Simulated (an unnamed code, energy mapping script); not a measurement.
# EuS: exchange couplings from total energies, part 2 of 3

Aim: the exchange couplings of EuS from the energies of a few collinear orders, and the ordering temperature that they give.

PBE with U = 7 eV, J = 1 eV on Eu f, ortho-atomic projectors; plane waves, U on orthogonalised atomic orbitals unless named otherwise, collinear spin, no spin–orbit coupling.

So far. Step 4 (Order 2: compensated +−, cell A of 4 atoms): The run ends antiferromagnetic, 6.78 meV a magnetic atom above the parallel order of its cell. Step 5 (Parallel start in cell B (4 atoms)): The run ends ferromagnetic. For each magnetic atom its energy differs from the parallel run of the first cell by -0.33 meV, an error that one common reference would have brought in.

The database entry behind the starting cell differs from later determinations by our own check (0.1 to 0.3 % short, probably kX units), so it need not match the best structure at ambient conditions.

## Step 6: Run 4 (compensated +−; cell B, 4 atoms)

This order reverses 6 of the 12 neighbours at 4.21 Å, 6 of the 6 neighbours at 5.96 Å and 12 of the 24 neighbours at 7.30 Å, counted for an average magnetic atom.

Input file input.yaml:

```yaml
crystal:
  lattice:
    - [0.0, -2.9785, -2.9785]
    - [-2.9785, 0.0, -2.9785]
    - [2.9785, 2.9785, -5.957]
  atoms:
    - { symbol: Eu, position: [0.5, 0.5, 0.5], spin: 7.0 }
    - { symbol: Eu, position: [0.0, 0.0, 0.0], spin: -7.0 }
    - { symbol: S, position: [0.75, 0.75, 0.75] }
    - { symbol: S, position: [0.25, 0.25, 0.25] }
magnetization:
  spin_polarized: true
kpoints:
  mp_grid: { grid: [7, 7, 7] }
hamiltonian:
  xc: pbe
  hubbard:
    sites:
      - { species: Eu, l: f, u: 7.0, j: 1.0 }
      - { site: 0, l: f, u: 7.0, j: 1.0, starting_ns: [{ spin: up, occupation_matrix: eu1_major }, { spin: down, occupation_matrix: eu1_minor }] }
      - { site: 1, l: f, u: 7.0, j: 1.0, starting_ns: [{ spin: up, occupation_matrix: eu1_minor }, { spin: down, occupation_matrix: eu1_major }] }
    projectors: ortho-atomic
    occupation_matrices:
      eu1_major:
        matrix:
          - [0.992, 0.0, 0.0, 0.0, 0.0, 0.0, 0.0]
          - [0.0, 0.994, 0.0, 0.0, 0.0, 0.001, 0.0]
          - [0.0, 0.0, 0.994, 0.0, 0.0, 0.0, -0.001]
          - [0.0, 0.0, 0.0, 0.995, 0.0, 0.0, 0.0]
          - [0.0, 0.0, 0.0, 0.0, 0.995, 0.0, 0.0]
          - [0.0, 0.001, 0.0, 0.0, 0.0, 0.993, 0.0]
          - [0.0, 0.0, -0.001, 0.0, 0.0, 0.0, 0.993]
      eu1_minor:
        matrix:
          - [0.003, 0.0, 0.0, 0.0, 0.0, 0.0, 0.0]
          - [0.0, 0.002, 0.0, 0.0, 0.0, -0.001, 0.0]
          - [0.0, 0.0, 0.002, 0.0, 0.0, 0.0, 0.001]
          - [0.0, 0.0, 0.0, 0.001, 0.0, 0.0, 0.0]
          - [0.0, 0.0, 0.0, 0.0, 0.001, 0.0, 0.0]
          - [0.0, -0.001, 0.0, 0.0, 0.0, 0.002, 0.0]
          - [0.0, 0.0, 0.001, 0.0, 0.0, 0.0, 0.002]
scf:
  occupations: { method: fermi_dirac, width: 0.05 }
output:
  eigenvalues: true
```

The run is started by

```
$ dft run input.yaml --threads 4 --pin off --max-ram 8192MiB --backend cpu --events-out ev --progress --plain --runs-dir out
```

Numbers of over 12 decimals in the logs are rounded to 6 here.

What it wrote:

```text
[...]
Crystal: 4 atoms, lattice volume = 105.695 Å³
Basis set: ecut = 420 eV, 2093 PW (Γ)
Bands: 36, of which v1, the nominal top of the filled ones, is band 23 counted from 1 (22 counted from 0)
Symmetry: 4 space group operations
k-points: 100 of 343
[...]
Starting moments: Σ|m| = 14 μB on 2 of 4 sites
[...]
k-point 1 ↑: bands = [... 19 lower, 8.1595, 8.6063, 8.6733, 8.6733, 11.7374, 11.9556, 11.9741, 11.9741, ... 9 higher]
  k-point 2 ↑: bands = [... 19 lower, 8.1595, 8.4445, 8.5498, 8.5498, 11.8340, 12.2084, 12.2084, 12.4753, ... 9 higher]
  k-point 99 ↓: bands = [... 19 lower, 8.1134, 8.1203, 8.2059, 8.2646, 11.5476, 12.4254, 13.5504, 13.8253, ... 9 higher]
Occupation matrices written to <dir>
[key lines of the parts left out:]
SCF converged after 12 iterations
Magnetization: 0.0000 μB (23.0000 up, 23.0000 down)
Free energy (F): -19345.119298 eV
Fermi energy:    9.364056 eV
```

It took 7.3 s on 4 threads of Arm Neoverse V2, shared host; peak memory 0.89 GiB.

The run ends antiferromagnetic, 4.12 meV a magnetic atom above the parallel order of its cell.

## Step 7: Order 5: parallel, cell C of 6 atoms

A new cell needs its own zero of energy.

Edit input.yaml of step 6 so:

```diff
@@ -2,10 +2,12 @@
   lattice:
-    - [0.0, -2.9785, -2.9785]
+    - [0.0, 2.9785, 2.9785]
     - [-2.9785, 0.0, -2.9785]
-    - [2.9785, 2.9785, -5.957]
+    - [-5.957, -5.957, 5.957]
   atoms:
-    - { symbol: Eu, position: [0.5, 0.5, 0.5], spin: 7.0 }
-    - { symbol: Eu, position: [0.0, 0.0, 0.0], spin: -7.0 }
-    - { symbol: S, position: [0.75, 0.75, 0.75] }
-    - { symbol: S, position: [0.25, 0.25, 0.25] }
+    - { symbol: Eu, position: [0.0, 0.0, 0.0], spin: 7.0 }
+    - { symbol: Eu, position: [0.333333333, 0.666666667, 0.666666667], spin: 7.0 }
+    - { symbol: Eu, position: [0.666666667, 0.333333333, 0.333333333], spin: 7.0 }
+    - { symbol: S, position: [0.666666667, 0.333333333, 0.833333333] }
+    - { symbol: S, position: [0.0, 0.0, 0.5] }
+    - { symbol: S, position: [0.333333333, 0.666666667, 0.166666667] }
 magnetization:
@@ -13,3 +15,3 @@
 kpoints:
-  mp_grid: { grid: [7, 7, 7] }
+  mp_grid: { grid: [7, 7, 3] }
 hamiltonian:
@@ -20,3 +22,4 @@
       - { site: 0, l: f, u: 7.0, j: 1.0, starting_ns: [{ spin: up, occupation_matrix: eu1_major }, { spin: down, occupation_matrix: eu1_minor }] }
-      - { site: 1, l: f, u: 7.0, j: 1.0, starting_ns: [{ spin: up, occupation_matrix: eu1_minor }, { spin: down, occupation_matrix: eu1_major }] }
+      - { site: 1, l: f, u: 7.0, j: 1.0, starting_ns: [{ spin: up, occupation_matrix: eu1_major }, { spin: down, occupation_matrix: eu1_minor }] }
+      - { site: 2, l: f, u: 7.0, j: 1.0, starting_ns: [{ spin: up, occupation_matrix: eu1_major }, { spin: down, occupation_matrix: eu1_minor }] }
     projectors: ortho-atomic
```

What it wrote:

```text
[...]
Crystal: 6 atoms, lattice volume = 158.542 Å³
Basis set: ecut = 420 eV, 3125 PW (Γ)
Bands: 54, of which v1, the nominal top of the filled ones, is band 35 counted from 1 (34 counted from 0)
Symmetry: 12 space group operations
k-points: 44 of 147
[...]
Starting moments: Σ|m| = 21 μB on 3 of 6 sites
[...]
k-point 0 ↑: bands = [... 31 lower, 8.1343, 8.1346, 8.1346, 8.1382, 8.1382, 8.1963, 8.1963, 8.2228, ... 15 higher]
  k-point 1 ↑: bands = [... 31 lower, 8.1140, 8.1140, 8.1156, 8.1156, 8.1350, 8.1366, 8.1393, 8.1408, ... 15 higher]
  k-point 2 ↑: bands = [... 31 lower, 8.1059, 8.1113, 8.1140, 8.1174, 8.1326, 8.1345, 8.1829, 8.1894, ... 15 higher]
  k-point 43 ↓: bands = [... 31 lower, 14.7611, 14.9283, 15.5602, 15.5851, 16.0583, 16.1669, 16.1672, 16.2458, ... 15 higher]
Occupation matrices written to <dir>
[key lines of the parts left out:]
SCF converged after 12 iterations
Magnetization: 21.0000 μB (45.0000 up, 24.0000 down)
Free energy (F): -29017.691428 eV
Fermi energy:    9.414654 eV
```

Run time: 20 s. Hardware: 4 threads; peak memory 0.98 GiB; 67 s of CPU time.

The run ends ferromagnetic. For each magnetic atom its energy differs from the parallel run of the first cell by -0.37 meV, an error that one common reference would have brought in.

## Step 8: Run 6 (uncompensated ++−; cell C, 6 atoms)

This order reverses 4 of the 12 neighbours at 4.21 Å, 4 of the 6 neighbours at 5.96 Å and 12 of the 24 neighbours at 7.30 Å, counted for an average magnetic atom.

Edit input.yaml of step 7 so:

```diff
@@ -8,3 +8,3 @@
     - { symbol: Eu, position: [0.333333333, 0.666666667, 0.666666667], spin: 7.0 }
-    - { symbol: Eu, position: [0.666666667, 0.333333333, 0.333333333], spin: 7.0 }
+    - { symbol: Eu, position: [0.666666667, 0.333333333, 0.333333333], spin: -7.0 }
     - { symbol: S, position: [0.666666667, 0.333333333, 0.833333333] }
@@ -23,3 +23,3 @@
       - { site: 1, l: f, u: 7.0, j: 1.0, starting_ns: [{ spin: up, occupation_matrix: eu1_major }, { spin: down, occupation_matrix: eu1_minor }] }
-      - { site: 2, l: f, u: 7.0, j: 1.0, starting_ns: [{ spin: up, occupation_matrix: eu1_major }, { spin: down, occupation_matrix: eu1_minor }] }
+      - { site: 2, l: f, u: 7.0, j: 1.0, starting_ns: [{ spin: up, occupation_matrix: eu1_minor }, { spin: down, occupation_matrix: eu1_major }] }
     projectors: ortho-atomic
```

What it wrote:

```text
[...]
Crystal: 6 atoms, lattice volume = 158.542 Å³
Basis set: ecut = 420 eV, 3125 PW (Γ)
Bands: 54, of which v1, the nominal top of the filled ones, is band 35 counted from 1 (34 counted from 0)
Symmetry: 4 space group operations
k-points: 44 of 147
[...]
Starting moments: Σ|m| = 21 μB on 3 of 6 sites
[...]
k-point 0 ↑: bands = [... 31 lower, 8.1502, 8.2106, 8.2434, 8.2434, 8.8515, 8.8684, 8.8684, 11.4584, ... 15 higher]
  k-point 1 ↑: bands = [... 31 lower, 8.1502, 8.2477, 8.3118, 8.3118, 8.6346, 8.7390, 8.7390, 11.6705, ... 15 higher]
  k-point 2 ↑: bands = [... 31 lower, 8.1568, 8.2213, 8.2239, 8.2657, 8.5084, 8.6427, 8.6904, 11.5535, ... 15 higher]
  k-point 43 ↓: bands = [... 31 lower, 10.2636, 11.6886, 13.0898, 13.9801, 14.0788, 14.1778, 14.3801, 14.4990, ... 15 higher]
Occupation matrices written to <dir>
[key lines of the parts left out:]
SCF converged after 13 iterations
Magnetization: 7.0000 μB (38.0000 up, 31.0000 down)
Free energy (F): -29017.683039 eV
Fermi energy:    9.394318 eV
```

It took 17 s on 4 threads; peak memory 1 GiB.

The run ends ferrimagnetic, 2.79 meV a magnetic atom above the parallel order of its cell.

## Step 9: Run 7 (parallel; cell D, 6 atoms)

A new cell needs its own zero of energy.

This run holds the same structure in another cell (b 4.212 → 5.957 Å, c 10.318 → 7.296 Å, α 90.0 → 114.1°, β 90.0 → 106.8°, γ 120.0 → 90.0°).

Edit input.yaml of step 8 so:

```diff
@@ -2,12 +2,12 @@
   lattice:
-    - [0.0, 2.9785, 2.9785]
-    - [-2.9785, 0.0, -2.9785]
-    - [-5.957, -5.957, 5.957]
+    - [0.0, -2.9785, -2.9785]
+    - [-5.957, 0.0, 0.0]
+    - [2.9785, 5.957, -2.9785]
   atoms:
+    - { symbol: Eu, position: [0.666666667, 0.666666667, 0.333333333], spin: 7.0 }
+    - { symbol: Eu, position: [0.333333333, 0.333333333, 0.666666667], spin: 7.0 }
     - { symbol: Eu, position: [0.0, 0.0, 0.0], spin: 7.0 }
-    - { symbol: Eu, position: [0.333333333, 0.666666667, 0.666666667], spin: 7.0 }
-    - { symbol: Eu, position: [0.666666667, 0.333333333, 0.333333333], spin: -7.0 }
-    - { symbol: S, position: [0.666666667, 0.333333333, 0.833333333] }
-    - { symbol: S, position: [0.0, 0.0, 0.5] }
-    - { symbol: S, position: [0.333333333, 0.666666667, 0.166666667] }
+    - { symbol: S, position: [0.666666667, 0.166666667, 0.333333333] }
+    - { symbol: S, position: [0.333333333, 0.833333333, 0.666666667] }
+    - { symbol: S, position: [0.0, 0.5, 0.0] }
 magnetization:
@@ -15,3 +15,3 @@
 kpoints:
-  mp_grid: { grid: [7, 7, 3] }
+  mp_grid: { grid: [7, 7, 7] }
 hamiltonian:
@@ -23,3 +23,3 @@
       - { site: 1, l: f, u: 7.0, j: 1.0, starting_ns: [{ spin: up, occupation_matrix: eu1_major }, { spin: down, occupation_matrix: eu1_minor }] }
-      - { site: 2, l: f, u: 7.0, j: 1.0, starting_ns: [{ spin: up, occupation_matrix: eu1_minor }, { spin: down, occupation_matrix: eu1_major }] }
+      - { site: 2, l: f, u: 7.0, j: 1.0, starting_ns: [{ spin: up, occupation_matrix: eu1_major }, { spin: down, occupation_matrix: eu1_minor }] }
     projectors: ortho-atomic
```

What it wrote:

```text
[...]
Crystal: 6 atoms, lattice volume = 158.542 Å³
Basis set: ecut = 420 eV, 3099 PW (Γ)
Bands: 54, of which v1, the nominal top of the filled ones, is band 35 counted from 1 (34 counted from 0)
Symmetry: 12 space group operations
k-points: 100 of 343
[...]
Starting moments: Σ|m| = 21 μB on 3 of 6 sites
[...]
k-point 0 ↑: bands = [... 31 lower, 8.0930, 8.0930, 8.0987, 8.0987, 8.1316, 8.1316, 8.1342, 8.1343, ... 15 higher]
  k-point 1 ↑: bands = [... 31 lower, 8.0853, 8.1018, 8.1127, 8.1232, 8.1248, 8.1275, 8.1330, 8.1457, ... 15 higher]
  k-point 2 ↑: bands = [... 31 lower, 8.0796, 8.0940, 8.1068, 8.1092, 8.1098, 8.1296, 8.1681, 8.1787, ... 15 higher]
  k-point 99 ↓: bands = [... 31 lower, 14.9684, 15.0180, 15.4858, 15.5562, 15.6710, 16.1109, 16.4385, 16.5616, ... 15 higher]
Occupation matrices written to <dir>
[key lines of the parts left out:]
SCF converged after 12 iterations
Magnetization: 21.0000 μB (45.0000 up, 24.0000 down)
Free energy (F): -29017.691636 eV
Fermi energy:    9.394596 eV
```

Elapsed: 46 s, on 4 threads; peak memory 1.6 GiB.

The run ends ferromagnetic. For each magnetic atom its energy differs from the parallel run of the first cell by -0.44 meV, an error that one common reference would have brought in.

## Step 10: Run 8 (uncompensated ++−; cell D, 6 atoms)

This order reverses 6.67 of the 12 neighbours at 4.21 Å, 2.67 of the 6 neighbours at 5.96 Å and 8 of the 24 neighbours at 7.30 Å, counted for an average magnetic atom.

Edit input.yaml of step 9 so:

```diff
@@ -8,3 +8,3 @@
     - { symbol: Eu, position: [0.333333333, 0.333333333, 0.666666667], spin: 7.0 }
-    - { symbol: Eu, position: [0.0, 0.0, 0.0], spin: 7.0 }
+    - { symbol: Eu, position: [0.0, 0.0, 0.0], spin: -7.0 }
     - { symbol: S, position: [0.666666667, 0.166666667, 0.333333333] }
@@ -23,3 +23,3 @@
       - { site: 1, l: f, u: 7.0, j: 1.0, starting_ns: [{ spin: up, occupation_matrix: eu1_major }, { spin: down, occupation_matrix: eu1_minor }] }
-      - { site: 2, l: f, u: 7.0, j: 1.0, starting_ns: [{ spin: up, occupation_matrix: eu1_major }, { spin: down, occupation_matrix: eu1_minor }] }
+      - { site: 2, l: f, u: 7.0, j: 1.0, starting_ns: [{ spin: up, occupation_matrix: eu1_minor }, { spin: down, occupation_matrix: eu1_major }] }
     projectors: ortho-atomic
```

What it wrote:

```text
[...]
Crystal: 6 atoms, lattice volume = 158.542 Å³
Basis set: ecut = 420 eV, 3099 PW (Γ)
Bands: 54, of which v1, the nominal top of the filled ones, is band 35 counted from 1 (34 counted from 0)
Symmetry: 4 space group operations
k-points: 100 of 343
[...]
Starting moments: Σ|m| = 21 μB on 3 of 6 sites
[...]
k-point 0 ↑: bands = [... 31 lower, 8.1241, 8.1472, 8.1740, 8.2552, 8.8407, 8.8433, 8.8561, 11.4572, ... 15 higher]
  k-point 1 ↑: bands = [... 31 lower, 8.1504, 8.1554, 8.1691, 8.2923, 8.6892, 8.7570, 8.7913, 11.1519, ... 15 higher]
  k-point 2 ↑: bands = [... 31 lower, 8.1633, 8.1882, 8.2546, 8.3649, 8.4796, 8.5817, 8.6669, 10.4159, ... 15 higher]
  k-point 99 ↓: bands = [... 31 lower, 12.0718, 12.5848, 13.1908, 13.3541, 13.8044, 14.0532, 14.4672, 14.5477, ... 15 higher]
Occupation matrices written to <dir>
[key lines of the parts left out:]
SCF converged after 13 iterations
Magnetization: 7.0000 μB (38.0000 up, 31.0000 down)
Free energy (F): -29017.675687 eV
Fermi energy:    9.376974 eV
```

It took 39 s on 4 threads; peak memory 1.6 GiB; 2.4 min of CPU time.

The run ends ferrimagnetic, 5.31 meV a magnetic atom above the parallel order of its cell.

## Step 11: Order 9: parallel, cell E of 6 atoms

A new cell needs its own zero of energy.

This run holds the same structure in another cell (b 5.957 → 4.212 Å, c 7.296 → 9.419 Å, α 114.1 → 102.9°, β 106.8 → 102.9°).

Edit input.yaml of step 10 so:

```diff
@@ -2,12 +2,12 @@
   lattice:
-    - [0.0, -2.9785, -2.9785]
-    - [-5.957, 0.0, 0.0]
-    - [2.9785, 5.957, -2.9785]
+    - [0.0, 2.9785, 2.9785]
+    - [0.0, 2.9785, -2.9785]
+    - [-8.9355, -2.9785, 0.0]
   atoms:
+    - { symbol: Eu, position: [0.0, 0.0, 0.0], spin: 7.0 }
+    - { symbol: Eu, position: [0.333333333, 0.333333333, 0.666666667], spin: 7.0 }
     - { symbol: Eu, position: [0.666666667, 0.666666667, 0.333333333], spin: 7.0 }
-    - { symbol: Eu, position: [0.333333333, 0.333333333, 0.666666667], spin: 7.0 }
-    - { symbol: Eu, position: [0.0, 0.0, 0.0], spin: -7.0 }
-    - { symbol: S, position: [0.666666667, 0.166666667, 0.333333333] }
-    - { symbol: S, position: [0.333333333, 0.833333333, 0.666666667] }
-    - { symbol: S, position: [0.0, 0.5, 0.0] }
+    - { symbol: S, position: [0.833333333, 0.833333333, 0.666666667] }
+    - { symbol: S, position: [0.166666667, 0.166666667, 0.333333333] }
+    - { symbol: S, position: [0.5, 0.5, 0.0] }
 magnetization:
@@ -15,3 +15,3 @@
 kpoints:
-  mp_grid: { grid: [7, 7, 7] }
+  mp_grid: { grid: [6, 6, 6] }
 hamiltonian:
@@ -23,3 +23,3 @@
       - { site: 1, l: f, u: 7.0, j: 1.0, starting_ns: [{ spin: up, occupation_matrix: eu1_major }, { spin: down, occupation_matrix: eu1_minor }] }
-      - { site: 2, l: f, u: 7.0, j: 1.0, starting_ns: [{ spin: up, occupation_matrix: eu1_minor }, { spin: down, occupation_matrix: eu1_major }] }
+      - { site: 2, l: f, u: 7.0, j: 1.0, starting_ns: [{ spin: up, occupation_matrix: eu1_major }, { spin: down, occupation_matrix: eu1_minor }] }
     projectors: ortho-atomic
```

What it wrote:

```text
[...]
Crystal: 6 atoms, lattice volume = 158.542 Å³
Basis set: ecut = 420 eV, 3097 PW (Γ)
Bands: 54, of which v1, the nominal top of the filled ones, is band 35 counted from 1 (34 counted from 0)
Symmetry: 24 space group operations
k-points: 46 of 216
[...]
Starting moments: Σ|m| = 21 μB on 3 of 6 sites
[...]
k-point 0 ↑: bands = [... 31 lower, 8.0665, 8.0665, 8.1014, 8.1014, 8.1349, 8.1349, 8.1350, 8.6588, ... 15 higher]
  k-point 1 ↑: bands = [... 31 lower, 8.0701, 8.0760, 8.0775, 8.1302, 8.1302, 8.1313, 8.1499, 8.6542, ... 15 higher]
  k-point 2 ↑: bands = [... 31 lower, 8.0803, 8.0859, 8.0988, 8.1169, 8.1169, 8.1206, 8.2301, 8.5734, ... 15 higher]
  k-point 45 ↓: bands = [... 31 lower, 14.6616, 14.6616, 15.5785, 15.5785, 16.0492, 16.5483, 16.5485, 16.5750, ... 15 higher]
Occupation matrices written to <dir>
[key lines of the parts left out:]
SCF converged after 12 iterations
Magnetization: 21.0000 μB (45.0000 up, 24.0000 down)
Free energy (F): -29017.690679 eV
Fermi energy:    9.374619 eV
```

The job ended after 21 s (4 threads; peak memory 1 GiB; 71 s of CPU time).

The run ends ferromagnetic. For each magnetic atom its energy differs from the parallel run of the first cell by -0.12 meV, an error that one common reference would have brought in.

[end of part 2 of 3]

[Logs and program files are shortened in this print: banners, set-up blocks, solver, clock and traceback lines can be left out without a mark of their own.]

[Logs are printed without paths, hosts, clocks, repeated set-up lines and the standing remarks that a program may print on its own settings, such as how far it seeks lower states.]

[Hosts, paths, dates, database ids (printed as entryN), source tags and the programs' standing remarks are cut or masked in the printed files.]

[Where a cell is said to come from a database of computed structures, the database is the Materials Project.]
